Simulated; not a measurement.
# The hydrogen interstitial H_i (8-fold void) in SiO2 (P3_221) at charge 0, part 3 of 3

Aim: the structure, spin and electronic states of H_i (8-fold void) in SiO2 (P3_221) with charge 0. The model is a cell of 72 host atoms with 1 H put in.

Plane-wave PAW DFT, PBEsol, HSE06 and PBE0; relaxation and single points of a defect supercell.

So far. Step 4 (Levels and charges at this geometry): Under HSE06 at the zone centre alone, the highest filled state is spin up, spread over 2 of 73 atoms, and the lowest empty one, 5.30 eV above it, is spin down, spread over 3 of 73 atoms.

### 5. Single point

Level of this step: plane-wave PAW DFT, HSE06; single point of a supercell; PAW set soft_1.

The energy is taken again at one point at (¼, ¼, ¼), on the same structure.

The sampling is now one point at (¼, ¼, ¼).

File q0_M1.hybq/input.yaml:

```yaml
crystal:
  checkpoint: "../q0_M1.hrelax.run"
  host: checkpoint
basis:
  ecutwfc: 420
  xc_grid: 2
hamiltonian:
  xc: hse06
  pseudopotentials: { kind: paw, paw: { folder: soft_1 } }
kpoints:
  mp_grid: { grid: [1, 1, 1], shift: [0.25, 0.25, 0.25] }
magnetization:
  spin_polarized: true
  initial_magnetization: 1
  spin_locking: { lock_magnetization: hard }
scf:
  occupations: { method: fixed }
  max_iter: 60
output:
  forces: true
  charged_corrections:
    epsilon: [2.49, 2.49, 2.52]
    static_epsilon: [4.63, 4.63, 4.85]
    defect_position: [1.0, 0.17373, 0.416667]
  eigenvalues: true
checkpoint:
  read: "../q0_M1.hrelax.run"
  write: "../q0_M1.hybq.run"
  compress: false
  write_wavefunctions: false
  write_every: 100000
```

Command:

```sh
$ dft run input.yaml --threads 8 --pin off --max-ram 18841MiB --backend cpu --events-out ev --progress --plain --runs-dir out
```

Numbers of over 12 decimals in the logs are rounded to 6 here.

What it wrote:

```text
[...]
Warning: kpoints.mp_grid.shift: disabling space-group detection — at a shift other than 0 and half a step a hybrid functional's run that is held to the crystal's symmetry can end above its lowest state, and by default nothing tells of it, so the full k-mesh [...]
[...]
Crystal: 73 atoms, lattice volume = 923.038 Å³
Basis set: ecut = 420 eV, 18049 PW (Γ), exchange–correlation on 144×144×150 points (8 copies of the dense FFT grid, shifted against one another)
Bands: 266, of which v1, the nominal top of the filled ones, is band 193 counted from 1 (192 counted from 0)
Symmetry: 1 space group operations
k-points: 1
[...]
Frozen-core exchange: fock
[...]
SCF iter   5: F=-42599.434552 eV  HF=-42599.434568 eV  |F-HF|=1.52e-5  |Δ(HF+E_count)|=   9.52e-5  Δρ=4.27e-5 (↑4.27e-5 ↓4.23e-5)  dr2=2.36e-5  dr2_m=2.91e-7  M=1.000 μB ∫|m|=1.058 μB  ethr=5.98e-8  ⟨swp⟩=5.5  Hψ=1270  notcnv=0  defer=11
[...]
--- Forces (eV/Å), atoms counted from 1 ---
  atom   1  Si     0.00227095     0.00020666     0.00279483
  atom   2  Si    -0.00040020     0.00135907     0.00093361
  [... 1 atom left out ...]
  atom   4  O      0.00905325    -0.00923746    -0.00079713
  [... 2 atoms left out ...]
  atom   7  O      0.01180286     0.00407866    -0.00497964
  [... 3 atoms left out ...]
  atom  11  Si    -0.00122377     0.00218937    -0.00077419
  [... 3 atoms left out ...]
  atom  15  O      0.00049961     0.01088046     0.00935477
  [... 23 atoms left out ...]
  atom  39  Si     0.00213128     0.00312985     0.00230949
  [... 3 atoms left out ...]
  atom  43  O      0.00792454     0.00375749    -0.00433088
  [... 1 atom left out ...]
  atom  45  O     -0.01624387     0.00272224    -0.00545536
  [... 7 atoms left out ...]
  atom  53  O      0.00061052    -0.00531167    -0.00001781
  [... 5 atoms left out ...]
  atom  59  O     -0.00964200    -0.00696185     0.00130971
  [... 13 atoms left out ...]
  atom  73  H      0.00026512    -0.00036643     0.00012726
  max |Σ_I F_I| component: 8.32e-4 eV/Å
--- Band table (eV) ---
[...]
[key lines of the parts left out:]
Magnetization: 1.0000 μB (193.0000 up, 192.0000 down)
Free energy (F): -42599.433844 eV
Fermi energy:    2.568189 (↑ 2.568189, ↓ 0.967253) eV
```

Wall time 5.1 min (8 threads of Arm Neoverse V2, shared host); peak memory 4.2 GiB; 39 min of CPU time.

Under HSE06 at one point at (¼, ¼, ¼) the largest force component on this structure is 0.02 eV/Å. Filled and empty levels lie 5.43 eV apart.

The largest moments in the atoms' spheres: H73 0.74, O45 0.02, O15 0.02, O59 0.02, O7 0.02, O4 0.02 μB.

### 6. Single point on the relaxed structure, PBE0

PBE0 on the same structure is run to see how far the result rests on the functional; the sampling changes too, to the zone centre alone, so differences hold both changes.

The sampling is now the zone centre alone.

q0_M1.hyb2/input.yaml, as its differences from q0_M1.hybq/input.yaml of step 5:

```diff
@@ -7,6 +7,6 @@
 hamiltonian:
-  xc: hse06
+  xc: pbe0
   pseudopotentials: { kind: paw, paw: { folder: soft_1 } }
 kpoints:
-  mp_grid: { grid: [1, 1, 1], shift: [0.25, 0.25, 0.25] }
+  mp_grid: { grid: [1, 1, 1] }
 magnetization:
@@ -27,3 +27,3 @@
   read: "../q0_M1.hrelax.run"
-  write: "../q0_M1.hybq.run"
+  write: "../q0_M1.hyb2.run"
   compress: false
```

What it wrote:

```text
[...]
Warning: checkpoint.read: hamiltonian.xc differs: saved hse06, current pbe0; the SCF iterates under this deck's functional from the saved state
Warning: checkpoint.read: where the exact-exchange loop starts from the saved orbitals it accepts no state on its first cycle, because this run solves another Hamiltonian than the state is shown to have been converged in: a small first step does not show that [...]
[...]
Crystal: 73 atoms, lattice volume = 923.038 Å³
Basis set: ecut = 420 eV, 18049 PW (Γ), exchange–correlation on 144×144×150 points (8 copies of the dense FFT grid, shifted against one another)
Bands: 266, of which v1, the nominal top of the filled ones, is band 193 counted from 1 (192 counted from 0)
Symmetry: 1 space group operations
[...]
k-points: 1
[...]
Frozen-core exchange: fock
[...]
--- Forces (eV/Å), atoms counted from 1 ---
  atom   1  Si     0.00202300    -0.00092375     0.00124157
  atom   2  Si    -0.00035820     0.00087160     0.00034976
  [... 1 atom left out ...]
  atom   4  O      0.00499893    -0.00179514    -0.00310873
  [... 2 atoms left out ...]
  atom   7  O      0.00403995     0.00119159     0.00346711
  [... 3 atoms left out ...]
  atom  11  Si     0.00293143     0.00317913     0.00207955
  [... 3 atoms left out ...]
  atom  15  O     -0.00058659     0.00634284    -0.00276352
  [... 23 atoms left out ...]
  atom  39  Si    -0.00435440    -0.00098725    -0.00215254
  [... 3 atoms left out ...]
  atom  43  O      0.00650968     0.00018442     0.00235537
  [... 1 atom left out ...]
  atom  45  O     -0.00518945     0.00375800     0.00301456
  [... 7 atoms left out ...]
  atom  53  O     -0.00085248    -0.00519135     0.00308072
  [... 5 atoms left out ...]
  atom  59  O     -0.00300514    -0.00253842    -0.00368480
  [... 13 atoms left out ...]
  atom  73  H     -0.00064597     0.00127347    -0.00000661
  max |Σ_I F_I| component: 8.67e-4 eV/Å
--- Band table (eV) ---
[...]
[key lines of the parts left out:]
Magnetization: 1.0000 μB (193.0000 up, 192.0000 down)
Free energy (F): -42607.854128 eV
Fermi energy:    2.155249 (↑ 2.155249, ↓ 0.590412) eV
```

It took 1.8 min on 8 threads; peak memory 2.5 GiB.

Under PBE0 at the zone centre alone the largest force component on this structure is 0.01 eV/Å. Filled and empty levels lie 6.07 eV apart, against 5.30 eV under HSE06 at the same k-points.

The largest moments in the atoms' spheres: H73 0.74, O45 0.02, O15 0.02, O59 0.02, O7 0.02, O53 0.02 μB.

### 7. Summary of results

```
charge                                                                 : 0
total moment                                                           : 1.00 μB, locked in the input
energy gained in the first finished relaxation of this state as set up : 3.01 eV, from the start as set up
largest displacement from the places given at the start (HSE06)        : 0.12 Å, counted against the far atoms
neighbours of H73 (HSE06)                                              : O 2.35, O 2.35, O 2.40, O 2.40, O 2.40, O 2.40 Å
highest filled state at the first k-point                              : spin up, spread over 2 of 73 atoms
lowest empty state at the first k-point                                : 5.30 eV above it, spin down, spread over 3 of 73 atoms
largest moment in an atom's sphere                                     : 0.74 μB on H73, 0.0 Å from the centre
largest contact hyperfine coupling                                     : 1467 MHz (1H, H73)
largest moment in an atom's sphere                                     : 0.74 μB on H73, 0.0 Å from the centre
largest moment in an atom's sphere                                     : 0.74 μB on H73, 0.0 Å from the centre
```

What this shows: At charge 0 the cell relaxes by 3.01 eV from its start (a figure that depends in part on that start) in its first finished relaxation; after the last one (HSE06) atoms stand up to 0.12 Å from the places given at the start; at the first k-point the highest filled state is spread over 2 of 73 atoms and the lowest empty one lies 5.30 eV above it. The energy fell by 3.013 eV from the randomly displaced start; against the sites as typed, O53 ends farthest off, by 0.09 Å, once the mean shift is taken out. Under HSE06, from the first step to the last the energy fell by 0.194 eV, and the largest move was 0.06 Å (O59 and 1 other atom alike). Keep in mind: sampling at the zone centre alone can move energies of charged and open-shell states by tenths of an eV or more in cells of this size; the structures are those of HSE06.

[Logs are printed without paths, hosts, clocks, repeated set-up lines and the standing remarks that a program may print on its own settings, such as how far it seeks lower states.]

[Hosts, paths, dates, database ids (printed as entryN), source tags and the programs' standing remarks are cut or masked in the printed files.]

[A defect's name tells the site on which it was built; relaxed atoms can leave that site.]

[For some hosts the program warned that the k-mesh of the response run may be too coarse for force constants and the static dielectric constant; such warnings are not shown here.]
